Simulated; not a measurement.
# Preparing Sc2Si2O7 (C2/m) as a host crystal, part 2 of 2

Aim: the runs on the perfect crystal Sc2Si2O7 (C2/m) that a defect calculation needs first.

Plane-wave PAW DFT, PBEsol; relaxation of the defect-free supercell in its symmetry (the session's first sound run).

So far: Set-up; Defect free supercell relaxed in its symmetry.

## 3. Defect free supercell relaxed from displaced atoms

This step: plane-wave PAW DFT, PBEsol; relaxation of the defect-free supercell from random displacements, a test of the host's stability.

Contents of pristine.rattled/input.yaml:

```yaml
crystal:
  lattice:
    - [-1.028474967, 8.4892219032, 4.5811432051]
    - [5.4509315024, 0.0, 4.5796669836]
    - [6.4794064694, 8.4892219032, -0.0014762215]
  atoms:
    - { symbol: Sc, position: [0.3452242233, 0.6547757767, 0.3452242233] }
    - { symbol: Sc, position: [0.3452242233, 0.6547757767, 0.8452242233] }
    - { symbol: Sc, position: [0.8452242233, 0.1547757767, 0.3452242233] }
    - { symbol: Sc, position: [0.8452242233, 0.1547757767, 0.8452242233] }
    - { symbol: Sc, position: [0.1547757767, 0.8452242233, 0.1547757767] }
    - { symbol: Sc, position: [0.1547757767, 0.8452242233, 0.6547757767] }
    - { symbol: Sc, position: [0.6547757767, 0.3452242233, 0.1547757767] }
    - { symbol: Sc, position: [0.6547757767, 0.3452242233, 0.6547757767] }
    - { symbol: Si, position: [0.0905907419, 0.3166889756, 0.4094092581] }
    - { symbol: Si, position: [0.0905907419, 0.3166889756, 0.9094092581] }
    - { symbol: Si, position: [0.5905907419, 0.8166889756, 0.4094092581] }
    - { symbol: Si, position: [0.5905907419, 0.8166889756, 0.9094092581] }
    - { symbol: Si, position: [0.4094092581, 0.1833110244, 0.0905907419] }
    - { symbol: Si, position: [0.4094092581, 0.1833110244, 0.5905907419] }
    - { symbol: Si, position: [0.9094092581, 0.6833110244, 0.0905907419] }
    - { symbol: Si, position: [0.9094092581, 0.6833110244, 0.5905907419] }
    - { symbol: O, position: [0.4328715412, 0.3552683751, 0.4083088129] }
    - { symbol: O, position: [0.4328715412, 0.3552683751, 0.9083088129] }
    - { symbol: O, position: [0.9328715412, 0.8552683751, 0.4083088129] }
    - { symbol: O, position: [0.9328715412, 0.8552683751, 0.9083088129] }
    - { symbol: O, position: [0.4083088129, 0.8035512708, 0.4328715412] }
    - { symbol: O, position: [0.4083088129, 0.8035512708, 0.9328715412] }
    - { symbol: O, position: [0.9083088129, 0.3035512708, 0.4328715412] }
    - { symbol: O, position: [0.9083088129, 0.3035512708, 0.9328715412] }
    - { symbol: O, position: [0.0671284588, 0.1447316249, 0.0916911871] }
    - { symbol: O, position: [0.0671284588, 0.1447316249, 0.5916911871] }
    - { symbol: O, position: [0.5671284588, 0.6447316249, 0.0916911871] }
    - { symbol: O, position: [0.5671284588, 0.6447316249, 0.5916911871] }
    - { symbol: O, position: [0.0916911871, 0.6964487292, 0.0671284588] }
    - { symbol: O, position: [0.0916911871, 0.6964487292, 0.5671284588] }
    - { symbol: O, position: [0.5916911871, 0.1964487292, 0.0671284588] }
    - { symbol: O, position: [0.5916911871, 0.1964487292, 0.5671284588] }
    - { symbol: O, position: [0.25, 0.25, 0.25] }
    - { symbol: O, position: [0.25, 0.25, 0.75] }
    - { symbol: O, position: [0.75, 0.75, 0.25] }
    - { symbol: O, position: [0.75, 0.75, 0.75] }
    - { symbol: O, position: [0.3377401409, 0.9408309031, 0.1622598591] }
    - { symbol: O, position: [0.3377401409, 0.9408309031, 0.6622598591] }
    - { symbol: O, position: [0.8377401409, 0.4408309031, 0.1622598591] }
    - { symbol: O, position: [0.8377401409, 0.4408309031, 0.6622598591] }
    - { symbol: O, position: [0.1622598591, 0.5591690969, 0.3377401409] }
    - { symbol: O, position: [0.1622598591, 0.5591690969, 0.8377401409] }
    - { symbol: O, position: [0.6622598591, 0.0591690969, 0.3377401409] }
    - { symbol: O, position: [0.6622598591, 0.0591690969, 0.8377401409] }
basis:
  ecutwfc: 420
  xc_grid: 2
hamiltonian:
  xc: pbesol
kpoints:
  mp_grid: { grid: [1, 1, 1] }
scf:
  occupations: { method: fermi_dirac, width: 0.01 }
  max_iter: 100
  lower_state_search: "off"
output:
  forces: true
relax:
  f_tol: 0.015
  max_steps: 120
  random_displacement: { amplitude: 0.06, seed: 3524 }
checkpoint:
  write: "../pristine.rattled.run"
  compress: false
  write_wavefunctions: false
  write_every: 100000
```

Run with:

```
$ dft run input.yaml --threads 4 --pin off --max-ram 9420MiB --backend cpu --events-out ev --progress --plain --runs-dir out
```

Numbers of over 12 decimals in the logs are rounded to 6 here.

Log:

```text
[...]
Crystal: 44 atoms, lattice volume = 503.947 Å³
Basis set: ecut = 420 eV, 9853 PW (Γ), exchange–correlation on 144×96×144 points (8 copies of the dense FFT grid, shifted against one another)
Bands: 188, of which v1, the nominal top of the filled ones, is band 144 counted from 1 (143 counted from 0)
Symmetry: 1 space group operations
k-points: 1
[...]
SCF iter   1: F=—  HF=-37635.868664 eV  |F-HF|=—  |Δ(HF+E_count)|=         —  Δρ=1.39e-2  dr2=7.53e-1  ethr=1.77e-3  ⟨swp⟩=6.0  Hψ=729  notcnv=0  defer=26
[...]
SCF iter   7: F=-37635.658718 eV  HF=-37635.658719 eV  |F-HF|=1.06e-6  |Δ(HF+E_count)|=   5.57e-6  Δρ=2.50e-5  dr2=2.59e-6  ethr=1.95e-9  ⟨swp⟩=4.0  Hψ=532  notcnv=0
SCF 1 converged in 7 iterations: F = -37635.658718 eV  dr2 = 2.59e-6
[...]
relax step   1: F+E_penalty+E_count = -37635.65871814 eV  Δ(F+E_penalty+E_count) = +0.000e0 eV  max|allowed force component| = 3.146e0 eV/Å  Δτ_max = 0.0000 Å  (7 SCF iters, dr2 threshold 5.63e-6 eV, accepted)
[...]
relax step   2: F+E_penalty+E_count = -37636.77255189 eV  Δ(F+E_penalty+E_count) = -1.114e0 eV  max|allowed force component| = 2.012e0 eV/Å  Δτ_max = 0.0701 Å  (6 SCF iters, dr2 threshold 1.00e-4 eV, accepted)
relax step   3: F+E_penalty+E_count = -37637.38997102 eV  Δ(F+E_penalty+E_count) = -6.174e-1 eV  max|allowed force component| = 5.638e-2 eV/Å  Δτ_max = 0.0655 Å  (6 SCF iters, dr2 threshold 1.00e-4 eV, accepted)
relax step   4: F+E_penalty+E_count = -37637.38998077 eV  Δ(F+E_penalty+E_count) = -9.745e-6 eV  max|allowed force component| = 5.647e-2 eV/Å  Δτ_max = 0.0000 Å  (4 SCF iters, accepted)
SCF iter   1: F=—  HF=-37637.393988 eV  |F-HF|=—  |Δ(HF+E_count)|=         —  Δρ=1.01e-3  dr2=3.51e-3  ethr=2.88e-5  ⟨swp⟩=3.0  Hψ=345  notcnv=0  defer=39
[...]
SCF iter   7: F=-37637.393197 eV  HF=-37637.393197 eV  |F-HF|=1.08e-8  |Δ(HF+E_count)|=   3.44e-8  Δρ=2.43e-6  dr2=2.88e-8  ethr=3.47e-11  ⟨swp⟩=4.0  Hψ=580  notcnv=0
SCF 5 converged in 7 iterations: F = -37637.393197 eV  dr2 = 2.88e-8
relax step   5: F+E_penalty+E_count = -37637.39319694 eV  Δ(F+E_penalty+E_count) = -3.216e-3 eV  max|allowed force component| = 8.163e-3 eV/Å  Δτ_max = 0.0242 Å  (7 SCF iters, accepted)
SCF converged after 7 iterations
Free energy (F): -37637.393197 eV
[...]
Internal energy: -37637.393197 eV  (E = F + TS)
E sigma→0 (E₀):  -37637.393197 eV
Fermi energy:    8.349290 eV
[...]
--- Forces (eV/Å), atoms counted from 1 ---
  atom   1  Sc     0.00009163     0.00073885     0.00017685
  atom   2  Sc     0.00016943     0.00055759     0.00037172
  atom   3  Sc    -0.00003626     0.00099845    -0.00009257
  atom   4  Sc     0.00010820     0.00094943     0.00006725
  atom   5  Sc     0.00027760    -0.00128574    -0.00038631
  atom   6  Sc     0.00011727    -0.00139738    -0.00038408
  atom   7  Sc     0.00020803    -0.00081983     0.00014683
  atom   8  Sc    -0.00068257    -0.00082698    -0.00005249
  atom   9  Si     0.00741296     0.00001101    -0.00300406
  atom  10  Si     0.00739317    -0.00017311    -0.00195899
  atom  11  Si     0.00769666    -0.00085110    -0.00313137
  atom  12  Si     0.00790182    -0.00038651    -0.00303997
  atom  13  Si    -0.00717537     0.00032319     0.00165526
  atom  14  Si    -0.00816378    -0.00061384     0.00228409
  atom  15  Si    -0.00709159    -0.00040353     0.00285641
  atom  16  Si    -0.00657380     0.00021221     0.00234181
  atom  17  O      0.00145606    -0.00002616    -0.00004348
  atom  18  O      0.00225317    -0.00078454     0.00023228
  atom  19  O      0.00140667    -0.00053513    -0.00098123
  atom  20  O      0.00203267    -0.00048558    -0.00057496
  atom  21  O     -0.00151629    -0.00059230     0.00030136
  atom  22  O     -0.00104091    -0.00196778     0.00095265
  atom  23  O     -0.00150753     0.00024819     0.00046734
  atom  24  O     -0.00150213    -0.00143319     0.00138075
  atom  25  O     -0.00100249     0.00071117     0.00075973
  atom  26  O     -0.00098084     0.00115995     0.00012474
  atom  27  O     -0.00164273     0.00038971     0.00076643
  atom  28  O     -0.00149897     0.00085171     0.00055117
  atom  29  O      0.00153655     0.00067919    -0.00025578
  atom  30  O      0.00089282     0.00014466     0.00013854
  atom  31  O      0.00068566     0.00103704    -0.00042372
  atom  32  O      0.00109198     0.00105449    -0.00107044
  atom  33  O     -0.00066438     0.00241093    -0.00088478
  atom  34  O     -0.00024044     0.00154205    -0.00041656
  atom  35  O      0.00034388     0.00156879     0.00068203
  atom  36  O      0.00028936     0.00019792    -0.00015337
  atom  37  O     -0.00369659    -0.00031555     0.00040918
  atom  38  O     -0.00260702    -0.00000960     0.00018028
  atom  39  O     -0.00304444    -0.00054790    -0.00075745
  atom  40  O     -0.00315616    -0.00017544    -0.00012835
  atom  41  O      0.00200722    -0.00047438     0.00041415
  atom  42  O      0.00361851    -0.00054539     0.00014882
  atom  43  O      0.00287898    -0.00076949     0.00017015
  atom  44  O      0.00191735    -0.00031931     0.00033253
  max |Σ_I F_I| component: 1.72e-4 eV/Å
--- Relaxed structure (5 steps of the walk, 5 accepted, 0 SCFs on fresh bases) ---
  F+E_penalty+E_count = -37637.39319694 eV   max|allowed force component| = 8.163e-3 eV/Å
  atoms:
    - { symbol: Sc, position: [0.344722, 0.655121, 0.344810] }
    - { symbol: Sc, position: [0.344709, 0.655098, 0.844808] }
    - { symbol: Sc, position: [0.844726, 0.155140, 0.344777] }
    - { symbol: Sc, position: [0.844713, 0.155126, 0.844775] }
    - { symbol: Sc, position: [0.154634, 0.845227, 0.154691] }
    - { symbol: Sc, position: [0.154624, 0.845222, 0.654689] }
    - { symbol: Sc, position: [0.654610, 0.345224, 0.154686] }
    - { symbol: Sc, position: [0.654603, 0.345243, 0.654678] }
    - { symbol: Si, position: [0.090208, 0.316731, 0.409133] }
    - { symbol: Si, position: [0.090205, 0.316658, 0.909180] }
    - { symbol: Si, position: [0.590234, 0.816683, 0.409158] }
    - { symbol: Si, position: [0.590257, 0.816647, 0.909177] }
    - { symbol: Si, position: [0.409084, 0.183735, 0.090259] }
    - { symbol: Si, position: [0.409084, 0.183689, 0.590294] }
    - { symbol: Si, position: [0.909105, 0.683693, 0.090278] }
    - { symbol: Si, position: [0.909130, 0.683672, 0.590288] }
    - { symbol: O, position: [0.432004, 0.355441, 0.408269] }
    - { symbol: O, position: [0.432025, 0.355434, 0.908215] }
    - { symbol: O, position: [0.932045, 0.855512, 0.408285] }
    - { symbol: O, position: [0.932051, 0.855493, 0.908247] }
    - { symbol: O, position: [0.408200, 0.804013, 0.432099] }
    - { symbol: O, position: [0.408222, 0.803878, 0.932148] }
    - { symbol: O, position: [0.908174, 0.304045, 0.432077] }
    - { symbol: O, position: [0.908173, 0.303905, 0.932144] }
    - { symbol: O, position: [0.067319, 0.144833, 0.091166] }
    - { symbol: O, position: [0.067317, 0.144844, 0.591109] }
    - { symbol: O, position: [0.567326, 0.644882, 0.091200] }
    - { symbol: O, position: [0.567325, 0.644884, 0.591160] }
    - { symbol: O, position: [0.091094, 0.696430, 0.067386] }
    - { symbol: O, position: [0.091112, 0.696342, 0.567427] }
    - { symbol: O, position: [0.591070, 0.196477, 0.067367] }
    - { symbol: O, position: [0.591088, 0.196441, 0.567370] }
    - { symbol: O, position: [0.249612, 0.250487, 0.249522] }
    - { symbol: O, position: [0.249602, 0.250261, 0.749663] }
    - { symbol: O, position: [0.749580, 0.750184, 0.249691] }
    - { symbol: O, position: [0.749688, 0.750181, 0.749724] }
    - { symbol: O, position: [0.338229, 0.941040, 0.161202] }
    - { symbol: O, position: [0.338278, 0.941005, 0.661154] }
    - { symbol: O, position: [0.838309, 0.441022, 0.161102] }
    - { symbol: O, position: [0.838264, 0.441020, 0.661144] }
    - { symbol: O, position: [0.161011, 0.559351, 0.338416] }
    - { symbol: O, position: [0.161064, 0.559299, 0.838359] }
    - { symbol: O, position: [0.661088, 0.059318, 0.338338] }
    - { symbol: O, position: [0.661035, 0.059317, 0.838376] }
```

Run time: 8.6 s. Hardware: 4 threads of Arm Neoverse V2, shared host; peak memory 0.66 GiB.

Step by step:

```csv
step,energy less that of the first step (eV),largest force component (eV/Å)
1,0.0000,3.1459
2,-1.1138,2.0120
3,-1.7313,0.0564
4,-1.7313,0.0565
5,-1.7345,0.0082
```

The relaxation ends 39 meV an atom lower than the displaced start, with a largest force component of 0.0082 eV/Å.

## 4. Host on a dense mesh

This step: plane-wave PAW DFT, PBEsol; single point of the defect-free host, a test of the k-point sampling.

System of this step: Sc2Si2O7 (C2/m). It takes space group C2/m (No. 12, monoclinic). Conventional cell: a = 6.479 Å, b = 8.489 Å, c = 4.695 Å, α = 90.00°, β = 102.67°, γ = 90.00°. Sc has 6 O at 2.07 to 2.17 Å nearest. Si has 4 O at 1.62 to 1.64 Å nearest. O has 1 Si at 1.64 Å and 2 Sc at 2.07 to 2.17 Å nearest. O has 2 Si at 1.62 Å nearest. O has 1 Si at 1.64 Å and 2 Sc at 2.09 Å nearest. Farther neighbours and most contacts between anions are not listed.

Contents of dense/input.yaml:

```yaml
crystal:
  lattice:
    - [3.2397032347, -4.2446109516, -0.0007381108]
    - [3.2397032347, 4.2446109516, -0.0007381108]
    - [-1.028474967, 0.0, 4.5811432051]
  atoms:
    - { symbol: Sc, position: [0.3095515533, 0.6904484467, 0.0] }
    - { symbol: Sc, position: [0.6904484467, 0.3095515533, 0.0] }
    - { symbol: Si, position: [0.2260982336, 0.2260982336, 0.4072797175] }
    - { symbol: Si, position: [0.7739017664, 0.7739017664, 0.5927202825] }
    - { symbol: O, position: [0.9223968339, 0.604757542, 0.7881399163] }
    - { symbol: O, position: [0.395242458, 0.0776031661, 0.2118600837] }
    - { symbol: O, position: [0.0776031661, 0.395242458, 0.2118600837] }
    - { symbol: O, position: [0.604757542, 0.9223968339, 0.7881399163] }
    - { symbol: O, position: [0.0, 0.0, 0.5] }
    - { symbol: O, position: [0.6030907622, 0.6030907622, 0.2785710441] }
    - { symbol: O, position: [0.3969092378, 0.3969092378, 0.7214289559] }
basis:
  ecutwfc: 420
  xc_grid: 2
hamiltonian:
  xc: pbesol
kpoints:
  mp_grid: { grid: [6, 6, 6] }
scf:
  occupations: { method: fermi_dirac, width: 0.01 }
  max_iter: 100
  lower_state_search: "off"
checkpoint:
  write: "../dense.run"
  compress: false
  write_wavefunctions: false
  write_every: 100000
```

Log:

```text
[...]
Crystal: 11 atoms, lattice volume = 125.987 Å³
Basis set: ecut = 420 eV, 2441 PW (Γ), exchange–correlation on 72×72×64 points (8 copies of the dense FFT grid, shifted against one another)
Bands: 47, of which v1, the nominal top of the filled ones, is band 36 counted from 1 (35 counted from 0)
Symmetry: 4 space group operations
[...]
k-points: 68 of 216
[...]
SCF iter   1: F=—  HF=-9409.478558 eV  |F-HF|=—  |Δ(HF+E_count)|=         —  Δρ=1.43e-2  dr2=2.06e-1  ethr=1.77e-3  ⟨swp⟩=6.8  Hψ=13683  notcnv=0  defer=12
[...]
SCF iter   3: F=—  HF=-9409.422348 eV  |F-HF|=—  |Δ(HF+E_count)|=   1.47e-3  Δρ=1.22e-3  dr2=1.39e-3  ethr=1.14e-5  ⟨swp⟩=2.9  Hψ=4811  notcnv=0  defer=200
automatic band count: iteration 3 solves 45 bands in place of 47: the levels show a gap, and the empty bands left out lie too high to hold charge; the band table lists the bands solved (type scf.n_extra_bands for more)
SCF iter   4: F=—  HF=-9409.422421 eV  |F-HF|=—  |Δ(HF+E_count)|=   7.32e-5  Δρ=4.48e-4  dr2=2.07e-4  ethr=1.93e-6  ⟨swp⟩=2.0  Hψ=5585  notcnv=0  defer=200
[...]
SCF iter   8: F=-9409.422297 eV  HF=-9409.422297 eV  |F-HF|=1.03e-8  |Δ(HF+E_count)|=   3.42e-8  Δρ=5.13e-6  dr2=3.22e-8  ethr=1.39e-10  ⟨swp⟩=1.0  Hψ=7918  notcnv=0
SCF 1 converged in 8 iterations: F = -9409.422297 eV  dr2 = 3.22e-8
[...]
SCF converged after 8 iterations
Free energy (F): -9409.422297 eV
[...]
Internal energy: -9409.422297 eV  (E = F + TS)
E sigma→0 (E₀):  -9409.422297 eV
Fermi energy:    8.351096 eV
[...]
```

The job ended after 4.6 s (4 threads; peak memory 0.63 GiB).

Reading the cycles: dr2 is the Hartree energy of the density residual (eV), the measure of convergence; HF is the Harris–Foulkes estimate of the energy, which meets the free energy F at convergence.

## 5. Defect free supercell at the zone centre

The supercell is run at the zone centre, to see how far that sampling misses the dense mesh.

System of this step: Sc2Si2O7 (C2/m). The cell holds 44 atoms: 8 Sc, 8 Si and 28 O. Its edges and angles: a = 9.701 Å, b = 7.119 Å, c = 10.679 Å, α = 62.3°, β = 50.9°, γ = 77.1°.

pristine.sampling_gamma/input.yaml, as its differences from pristine.rattled/input.yaml of step 3:

```diff
@@ -61,10 +61,4 @@
   lower_state_search: "off"
-output:
-  forces: true
-relax:
-  f_tol: 0.015
-  max_steps: 120
-  random_displacement: { amplitude: 0.06, seed: 3524 }
 checkpoint:
-  write: "../pristine.rattled.run"
+  write: "../pristine.sampling_gamma.run"
   compress: false
```

Log:

```text
[...]
Crystal: 44 atoms, lattice volume = 503.947 Å³
Basis set: ecut = 420 eV, 9853 PW (Γ), exchange–correlation on 144×96×144 points (8 copies of the dense FFT grid, shifted against one another)
Bands: 188, of which v1, the nominal top of the filled ones, is band 144 counted from 1 (143 counted from 0)
Symmetry: 16 space group operations
[...]
k-points: 1
[...]
SCF iter   1: F=—  HF=-37637.599217 eV  |F-HF|=—  |Δ(HF+E_count)|=         —  Δρ=1.39e-2  dr2=7.51e-1  ethr=1.77e-3  ⟨swp⟩=6.0  Hψ=785  notcnv=0
[...]
SCF iter   8: F=-37637.389418 eV  HF=-37637.389418 eV  |F-HF|=5.04e-8  |Δ(HF+E_count)|=   2.56e-7  Δρ=3.54e-6  dr2=5.65e-8  ethr=3.47e-11  ⟨swp⟩=2.0  Hψ=431  notcnv=0
SCF 1 converged in 8 iterations: F = -37637.389418 eV  dr2 = 5.65e-8
[...]
SCF converged after 8 iterations
Free energy (F): -37637.389418 eV
[...]
Internal energy: -37637.389418 eV  (E = F + TS)
E sigma→0 (E₀):  -37637.389418 eV
Fermi energy:    8.354104 eV
[...]
```

Elapsed: 1.9 s, on 4 threads; peak memory 0.65 GiB.

## 6. What came out

| Property | Result |
| --- | --- |
| supercell relaxed in its symmetry less the displaced and relaxed one | 0.000 eV |
| energy an atom at the zone centre alone less that on the dense mesh | 0.007 eV |

What this shows: Step 2: First to last step the energy falls by 0.004 eV; the largest move, 0.008 Å, is that of O40 and 7 other atoms alike. Step 3: The energy fell by 1.734 eV from the randomly displaced start; against the sites as typed, O41 ends farthest off, by 0.01 Å, once the mean shift is taken out. The displaced cell ends within 0.01 eV of the symmetric one relaxed in its symmetry, so no lower structure shows in this supercell. All at zero temperature.

[Logs are printed without paths, hosts, clocks, repeated set-up lines and the standing remarks that a program may print on its own settings, such as how far it seeks lower states.]

[Hosts, paths, dates, database ids (printed as entryN), source tags and the programs' standing remarks are cut or masked in the printed files.]

[Runs of the host that timed out are not shown.]

[For some hosts the program warned that the k-mesh of the response run may be too coarse for force constants and the static dielectric constant; such warnings are not always shown.]
